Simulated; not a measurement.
# AlP: B_T against temperature, fitted and tested on a withheld row

The database entry behind the starting cell differs from later determinations by our own check (0.1 to 0.3 % short, probably kX units), so it need not match the best structure at ambient conditions.

System: AlP, 1 Al and 1 P in the cell, space group F-43m. Cell as run: a = 3.920, b = 3.920, c = 3.920 Å, angles 60.0, 60.0, 60.0°, 2 atoms. From the study “AlP (F-43m): thermal expansion from first principles”.

Method: DFT RPBE, scalar-relativistic, plane waves, PAW. Settings shared by all rows: cutoff 487.2 eV, 8×8×8 k-mesh, fixed occupations, 4×4×4 q-mesh. The program's warnings: phonon interpolation lacks quadrupole term and thermal expansion settings.

Quasi-harmonic; a, b, c are the run's own cell vectors.

Results; the value marked ? is withheld:

| temperature (K) | B_T (GPa) |
| --- | --- |
| 0 | 77.62 |
| 50 | 77.61 |
| 100 | 77.48 |
| 150 | 77.21 |
| 200 | 76.86 |
| 250 | 76.47 |
| 298.15 | 76.07 |
| 300 | 76.05 |
| 350 | 75.63 |
| 400 | 75.19 |
| 450 | 74.76 |
| 500 | 74.32 |
| 550 | 73.87 |
| 600 | 73.43 |
| 650 | 72.99 |
| 700 | ? |
| 750 | 72.10 |
| 800 | 71.65 |

Q: What B_T should the row at temperature = 700 K hold? Fit a suitable law to the other rows.

**Law.** Once most modes are excited, both the growth of the volume and the vibrations' own part of the curvature go almost in proportion to T, so B_T is close to a straight line. Only rows from 300 K up are used. In symbols, B_T = c0 + c1 τ, τ = T/100 K, with B_T in GPa.

**Fit.** Least squares on 10 rows: the means are 5.35 for τ and 73.999 for the value; the sums about the means are Sxx = 25.025 and Sxy = -22.0615. So c1 = Sxy/Sxx = -0.88158 and c0 = 73.999 − c1 × 5.35 = 78.7154.

| temperature (K) | τ | computed | fit | computed − fit |
| --- | --- | --- | --- | --- |
| 300 | 3 | 76.05 | 76.071 | -0.021 |
| 350 | 3.5 | 75.63 | 75.630 | 0.000 |
| 400 | 4 | 75.19 | 75.189 | 0.001 |
| 450 | 4.5 | 74.76 | 74.748 | 0.012 |
| 500 | 5 | 74.32 | 74.308 | 0.012 |
| 550 | 5.5 | 73.87 | 73.867 | 0.003 |
| 600 | 6 | 73.43 | 73.426 | 0.004 |
| 650 | 6.5 | 72.99 | 72.985 | 0.005 |
| 750 | 7.5 | 72.10 | 72.104 | -0.004 |
| 800 | 8 | 71.65 | 71.663 | -0.013 |

The modulus falls by 0.882 GPa for each 100 K, 1.2 % of its value at 300 K.

**Prediction.** At temperature = 700 K, τ = 7, so the law predicts 72.544 GPa. The computed value is 72.54 GPa, within one unit of its last digit of the prediction. The row lies between fitted rows, so this is an interpolation. The miss is of the size of the rounding of the printed values.

Run time: 3.7 min on 4 threads of Arm Neoverse V2, shared host (DFPT phonons and thermal expansion, RPBE, AlP, 2 atoms, k-mesh 8×8×8, cutoff 487.2 eV, q-mesh 4×4×4).

[Hosts, paths, dates, database ids (printed as entryN), source tags and the programs' standing remarks are cut or masked in the printed files.]

[A step with changed settings may run another functional than the one named; its input shows which.]

[Pressures of single members of a volume series are the stress at the run's cutoff; with an incomplete basis they can lie off −dE/dV of the same runs, and they are not shown converged.]
